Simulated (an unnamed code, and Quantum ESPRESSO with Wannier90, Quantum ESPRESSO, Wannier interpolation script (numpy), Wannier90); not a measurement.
# Do two codes agree on the Hall response of W?

The same cell of W goes through two programs. Which numbers are robust?

Calculated with the unnamed code, and Quantum ESPRESSO with Wannier90; PBE, plane waves, spinors with spin–orbit coupling; Wannier interpolation.

This is a report of a sequence of runs, with most program output left out.

### 1. The structure

The structure is cubic, space group Im-3m (No. 229). The conventional cell has a = 3.165 Å, b = 3.165 Å, c = 3.165 Å, α = 90.00°, β = 90.00°, γ = 90.00°. Nearest to W lie 8 W at 2.74 Å.

The cell is taken from the Crystallography Open Database. 

### 2. SCF on spinors, the unnamed code

Without spin–orbit coupling the spin Hall conductivity of a non-magnetic crystal vanishes, so the run uses two-component states. It also sets the energy scale for the windows of the Wannier step. A path through the zone is solved too, as a test for the model.

Input file input.yaml:

```yaml
crystal:
  lattice:
    - [-1.582345, 1.582345, 1.582345]
    - [1.582345, -1.582345, 1.582345]
    - [1.582345, 1.582345, -1.582345]
  atoms:
    - { symbol: W, position: [0.0, 0.0, 0.0] }
kpoints:
  mp_grid: { grid: [9, 9, 9] }
  band_path:
    path:
      - [0.0, 0.0, 0.0]
      - [0.5, -0.5, 0.5]
      - [0.0, 0.0, 0.5]
      - [0.0, 0.0, 0.0]
      - [0.25, 0.25, 0.25]
      - [0.5, -0.5, 0.5]
    npoints: 15
scf:
  occupations: { method: fermi_dirac, width: 0.05 }
  n_extra_bands: 14
  max_iter: 120
hamiltonian:
  xc: pbe
  pseudopotentials: { kind: nc_fr }
magnetization:
  noncollinear: true
  spin_orbit: true
basis:
  ecutwfc: 810.0
output:
  write_bands: true
  eigenvalues: true
checkpoint:
  write: ck
```

Run with:

```bash
> dft run input.yaml --threads 4 --pin off --max-ram 8192MiB --backend cpu --events-out ev --progress --plain --runs-dir out
```

Wall time 6.8 s (4 threads of Arm Neoverse N1, shared host); peak memory 0.37 GiB.

Read from the output:

| Property | Result |
| --- | --- |
| Fermi energy | 22.66 eV |

The run, held to time reversal, converged; its Fermi energy lies at 22.66 eV on this program's zero.

The cutoff lies under the one recommended for these potentials, to save time; total energies need not be converged at it.

### 3. Overlaps and projections

Hall sums need up to millions of k-points, far too many to solve directly. Wannier functions carry the Hamiltonian from a coarse mesh to any point. States in the frozen window are kept exactly on the mesh, and the wide outer window gives the s and p orbitals states to project on.

Trial orbitals: W 6s, W 6p and W 5d (18 spinor functions). The windows are counted from the Fermi energy of the run before: outer to 39.4 eV above it, frozen to 3.0 eV.

input.yaml, the sections that differ from step 2:

```yaml
kpoints:
  mp_grid: { grid: [9, 9, 9] }
checkpoint:
  read: ck
  post_process_only: true
output:
  wannier:
    kmesh: [6, 6, 6]
    projections:
      - { species: W, l: s, shell: 6 }
      - { species: W, l: p, shell: 6 }
      - { species: W, l: d, shell: 5 }
    seedname: w
    disentanglement: { window: [12.78, 62.09], frozen_window: [12.78, 25.66] }
# crystal, scf, hamiltonian, magnetization, basis: as in step 2
```

Elapsed: 24 s, on 4 threads; peak memory 0.8 GiB; 82 s of CPU time.

The run warns that some states missed the solver's threshold; the test on the path below shows whether that reached the model.

The run wrote the overlaps, projections and energies for the next step.

### 4. Interpolation on dense meshes

Now the model is summed over the zone. Several meshes show the convergence; the finer ones use the symmetry of the state to skip equivalent points.

A script picks the subspace from the projections, lowers the spread by a short descent, and takes spin and orbital operators from the orthonormalised projections. Pairs of states closer than 0.02 eV are damped in the spin and orbital sums (the key broadening serves the optics alone). Meshes are rounded to multiples of the Wannier mesh, and the results are averaged over the point group, which imposes its zeros and equalities. The tops of the windows are set anew from the energies on the Wannier mesh. The key l_leaves_out drops the listed p shells from the orbital operator. 

Input file berry.in:

```
seed = w
model = projections
fermi_energy = 22.66252
temperature = 300
threads = 4
electrons = 6
meshes = 42 42 42  96 96 96  138 138 138
reduce_mesh = true
outer_window = 12.78 60.04
frozen_window = 12.78 25.66
subspace_iterations = 15
spread_steps = 150
start = atomic
l_leaves_out = 2  # p shells of the metals
broadening = 0.2
bands_file = bands.tsv
path = 0 0 0  0.5 -0.5 0.5  0 -0 0.5  0 0 0  0.25 0.25 0.25  0.5 -0.5 0.5
check_window = 1.5
```

Run with:

```bash
> python berry.py berry.in
```

Wall time 72 s (4 threads); peak memory 0.42 GiB; 4 min of CPU time.

Counting electrons on the dense mesh moves the Fermi energy by -78 meV from the typed one; the mesh and smearing of the self-consistent run and the miss of the model all enter. All sums of the script use the moved value.

The model follows the run's bands within 1.5 eV of the Fermi energy to 12 meV r.m.s. and 47 meV at worst, inside the 50 and 400 meV that were set as limits.

On the meshes from coarse to fine the spin Hall component z:xy at 300 K reads -810, -812 and -811 (hbar/e) S/cm. The last step changes it by under 1 %, so at the Fermi energy the sum has settled for this model.

T = 300 K, mesh [138, 138, 138]. Table of spin Hall conductivity, z:xy = x:yz = y:zx by shift of the Fermi energy, zero at the neutral filling:

| shift of the Fermi energy (eV) | spin Hall conductivity, z:xy = x:yz = y:zx ((hbar/e) S/cm) |
| --- | --- |
| -1.50 | -568 |
| -1.35 | -761 |
| -1.20 | -898 |
| -1.05 | -998 |
| -0.95 | -1054 |
| -0.80 | -1085 |
| -0.65 | -1040 |
| -0.50 | -989 |
| -0.35 | -938 |
| -0.20 | -884 |
| -0.05 | -829 |
| 0.00 | -811 |
| 0.05 | -794 |
| 0.20 | -738 |
| 0.35 | -652 |
| 0.50 | -567 |
| 0.65 | -498 |
| 0.80 | -443 |
| 0.95 | -400 |
| 1.05 | -376 |
| 1.20 | -346 |
| 1.35 | -318 |
| 1.50 | -288 |

### 5. SCF on spinors, Quantum ESPRESSO

The second program starts from the same cell.

Input file scf.in:

```
&control
  calculation = 'scf', prefix = 'w', outdir = './tmp', pseudo_dir = './pseudo'
/
&system
  ibrav = 0, nat = 1, ntyp = 1
  ecutwfc = 63
  occupations = 'smearing', smearing = 'fd', degauss = 0.003675
  nbnd = 29
  noncolin = .true., lspinorb = .true.
/
&electrons
  conv_thr = 1e-09, mixing_beta = 0.4, mixing_mode = 'plain', electron_maxstep = 100
/
CELL_PARAMETERS angstrom
 -1.58234500 1.58234500 1.58234500
 1.58234500 -1.58234500 1.58234500
 1.58234500 1.58234500 -1.58234500
ATOMIC_SPECIES
 W 1.0 W.upf
ATOMIC_POSITIONS crystal
 W 0.00000000 0.00000000 0.00000000
K_POINTS automatic
 9 9 9 0 0 0
```

Run with:

```bash
> OMP_NUM_THREADS=1 mpirun -n 4 pw.x -nk 4 -in scf.in > scf.out
```

Numbers from this step:

* Fermi energy: 22.66 eV

The run, held to time reversal, converged; its Fermi energy lies at 22.66 eV on this program's zero.

### 6. Non-self-consistent run

This interface needs every point of a uniform mesh, without symmetry, and many empty states for the outer window.

Input file nscf.in:

```
&control
  calculation = 'nscf', prefix = 'w', outdir = './tmp', pseudo_dir = './pseudo', verbosity = 'low'
/
&system
  ibrav = 0, nat = 1, ntyp = 1
  ecutwfc = 63
  occupations = 'smearing', smearing = 'fd', degauss = 0.003675
  nbnd = 46
  noncolin = .true., lspinorb = .true.
  nosym = .true., noinv = .true.
/
&electrons
  conv_thr = 1e-09, mixing_beta = 0.4, mixing_mode = 'plain', electron_maxstep = 100, diago_full_acc = .true.
/
CELL_PARAMETERS angstrom
 -1.58234500 1.58234500 1.58234500
 1.58234500 -1.58234500 1.58234500
 1.58234500 1.58234500 -1.58234500
ATOMIC_SPECIES
 W 1.0 W.upf
ATOMIC_POSITIONS crystal
 W 0.00000000 0.00000000 0.00000000
K_POINTS crystal
216
 0.0000000000 0.0000000000 0.0000000000 0.00462963
 0.0000000000 0.0000000000 0.1666666667 0.00462963
 0.0000000000 0.0000000000 0.3333333333 0.00462963
 ... (the rest of the uniform mesh)
```

Run with:

```bash
> OMP_NUM_THREADS=1 mpirun -n 4 pw.x -nk 4 -in nscf.in > nscf.out
```

### 7. Overlaps, projections and spin matrices

Overlaps between neighbouring points give spreads and the position operator; the spin matrices serve the spin current.

Input file pw2wan.in:

```
&inputpp
  outdir = './tmp', prefix = 'w', seedname = 'w'
  write_mmn = .true., write_amn = .true., write_spn = .true., spn_formatted = .true.
/
```

Run with:

```bash
> OMP_NUM_THREADS=1 mpirun -n 4 pw2wannier90.x -in pw2wan.in > pw2wannier90.out
```

### 8. Wannier90

The subspace is chosen for smoothness across the zone with the frozen states kept; with no localisation steps the functions are the projections of the trial orbitals on that subspace.

Input file w.win:

```
num_wann = 18
num_bands = 38
exclude_bands = 1-8
dis_win_max = 64.8
dis_froz_max = 25.66
dis_num_iter = 40
dis_conv_tol = 1e-7
dis_mix_ratio = 0.8
num_iter = 0
conv_tol = 1e-6
conv_window = 4
num_print_cycles = 50
guiding_centres = true
spinors = true
spn_formatted = true
write_u_matrices = true
begin projections
f=0.000000,0.000000,0.000000:s;p;d
end projections
begin unit_cell_cart
ang
 -1.58234500 1.58234500 1.58234500
 1.58234500 -1.58234500 1.58234500
 1.58234500 1.58234500 -1.58234500
end unit_cell_cart
begin atoms_frac
W 0.00000000 0.00000000 0.00000000
end atoms_frac
mp_grid = 6 6 6
begin kpoints
 0.0000000000 0.0000000000 0.0000000000
 0.0000000000 0.0000000000 0.1666666667
 0.0000000000 0.0000000000 0.3333333333
 ... (the rest of the uniform mesh)
end kpoints
```

Run with:

```bash
> OMP_NUM_THREADS=1 mpirun -n 4 wannier90.x w > wannier90.out
```

Wannier90's subspace iteration was stopped at its cap, which is common practice; the check of the interpolation is the first test of the model.

Read from the output:

| Property | Result |
| --- | --- |
| gauge-invariant spread | 16.69 Å² |
| diagonal spread | 0.002886 Å² |
| off-diagonal spread | 11.84 Å² |
| total spread | 28.54 Å² |

Interpolated by postw90 (geninterp) along a path through the zone, the model misses the run's bands near the Fermi energy by 16 meV r.m.s. (61 meV at most).

### 9. Interpolation on dense meshes

The same sums are made on Wannier90's model.

A script takes Wannier90's subspace and gauge as they are, with no iterations of its own, and reads the exact spin matrices. Pairs of states closer than 0.02 eV are damped in the spin and orbital sums (the key broadening serves the optics alone). Meshes are rounded to multiples of the Wannier mesh, and the results are averaged over the point group, which imposes its zeros and equalities. The key l_leaves_out drops the listed p shells from the orbital operator. 

Input file berry.in:

```
seed = w
model = wannier90
reduce_mesh = true
fermi_energy = 22.66284
temperature = 300
threads = 4
electrons = 6
meshes = 42 42 42  96 96 96  138 138 138
outer_window = 12.73 64.8
frozen_window = 12.73 25.66
l_leaves_out = 2  # p shells of the metals
broadening = 0.05
```

Run with:

```bash
> python berry.py berry.in
```

The job ended after 62 s (4 threads; peak memory 0.33 GiB).

Counting electrons on the dense mesh moves the Fermi energy by -75 meV from the typed one; the mesh and smearing of the self-consistent run and the miss of the model all enter. All sums of the script use the moved value.

The model follows the run's bands within 1.5 eV of the Fermi energy to 16 meV r.m.s. and 61 meV at worst, inside the 50 and 400 meV that were set as limits.

On the meshes from coarse to fine the spin Hall component z:xy at 300 K reads -809, -811 and -810 (hbar/e) S/cm. The last step changes it by under 1 %, so at the Fermi energy the sum has settled for this model.

### 10. Side by side

Potentials: norm-conserving in the unnamed code, norm-conserving in Quantum ESPRESSO (the same PseudoDojo files). Cutoffs 810 and 857.2 eV, self-consistent meshes 9×9×9 and 9×9×9, smearing 0.05 and 0.05 eV.

| quantity | unnamed code | Quantum ESPRESSO |
| --- | --- | --- |
| spin Hall conductivity ((hbar/e) S/cm) | -811 | -810 |
| miss along the path near the Fermi energy, r.m.s. (eV) | 0.01188 | 0.0158 |

The runs together, line z:xy. Table of spin Hall conductivity, z:xy by shift of the Fermi energy, zero at the neutral filling; values in (hbar/e) S/cm:

| shift of the Fermi energy (eV) | unnamed code | Quantum ESPRESSO |
| --- | --- | --- |
| -1.50 | -568 | -568 |
| -1.35 | -761 | -776 |
| -1.20 | -898 | -909 |
| -1.05 | -998 | -1009 |
| -0.95 | -1054 | -1066 |
| -0.80 | -1085 | -1098 |
| -0.65 | -1040 | -1051 |
| -0.50 | -989 | -998 |
| -0.35 | -938 | -944 |
| -0.20 | -884 | -887 |
| -0.05 | -829 | -829 |
| 0.00 | -811 | -810 |
| 0.05 | -794 | -793 |
| 0.20 | -738 | -736 |
| 0.35 | -652 | -649 |
| 0.50 | -567 | -565 |
| 0.65 | -498 | -497 |
| 0.80 | -443 | -443 |
| 0.95 | -400 | -401 |
| 1.05 | -376 | -378 |
| 1.20 | -346 | -349 |
| 1.35 | -318 | -324 |
| 1.50 | -288 | -296 |

### 11. By hand

The volume an atom is 15.85 Å³, and its cube root, d = 2.51 Å, serves as a length scale. One conductance quantum over that length gives (e²/h)/d = 3.874×10⁻⁵ S / 2.51×10⁻⁸ cm = 1543 S/cm. The computed -810 (ħ/e) × S/cm is -0.52 of that. For a sample with a resistivity of 50 μΩ cm (σ = 2×10⁴ S/cm, a value assumed for the example) the spin Hall angle, θ = (2e/ħ) σ_s/σ, would be 2 × -810/20000 = -8.1 %; authors who leave out the factor 2 quote half of that.

### 12. Outcome

```yaml
spin_hall_conductivity_dft: -811 (hbar/e) S/cm
spin_hall_conductivity_quantum_espresso: -810 (hbar/e) S/cm
```

The spin Hall conductivities, -811 and -810, differ by 0.12 % of the larger. Along the transition series the intrinsic spin Hall conductivity tends to be negative up to about seven s and d electrons an atom and positive beyond, following the sign of L·S. This crystal has 6, and its sign follows the trend. Over the scan the two curves (z:xy) lie furthest apart at a shift of -1.40 eV (-708 against -724), which is 1.4 % of the larger curve's peak. Both models are summed by one script on like meshes, so this tests the states and the Wannier functions, not the sum. The spin operators differ too: projected for the unnamed code, exact for Quantum ESPRESSO. postw90, at 0 K, on coarse meshes and at the typed Fermi energy (+75 meV from the one used above), gives a spin Hall component z:xy of -737 on 42×42×42; sums at 0 K on such meshes scatter, so these are rough checks. Only the intrinsic part is computed; wherever there are carriers, scattering adds side-jump and skew parts of either sign.

[Logs and program files are shortened in this print: banners, set-up blocks, solver, clock and traceback lines can be left out without a mark of their own.]

[Logs are printed without paths, hosts, clocks, repeated set-up lines and the standing remarks that a program may print on its own settings, such as how far it seeks lower states.]

[Hosts, paths, dates, database ids (printed as entryN), source tags and the programs' standing remarks are cut or masked in the printed files.]

[Where a cell is said to come from a database of computed structures, the database is the Materials Project.]

[Lattice constants of own cells that a recipe calls measured were typed without a cited source.]

[This study's Quantum ESPRESSO runs used version 7.5.]
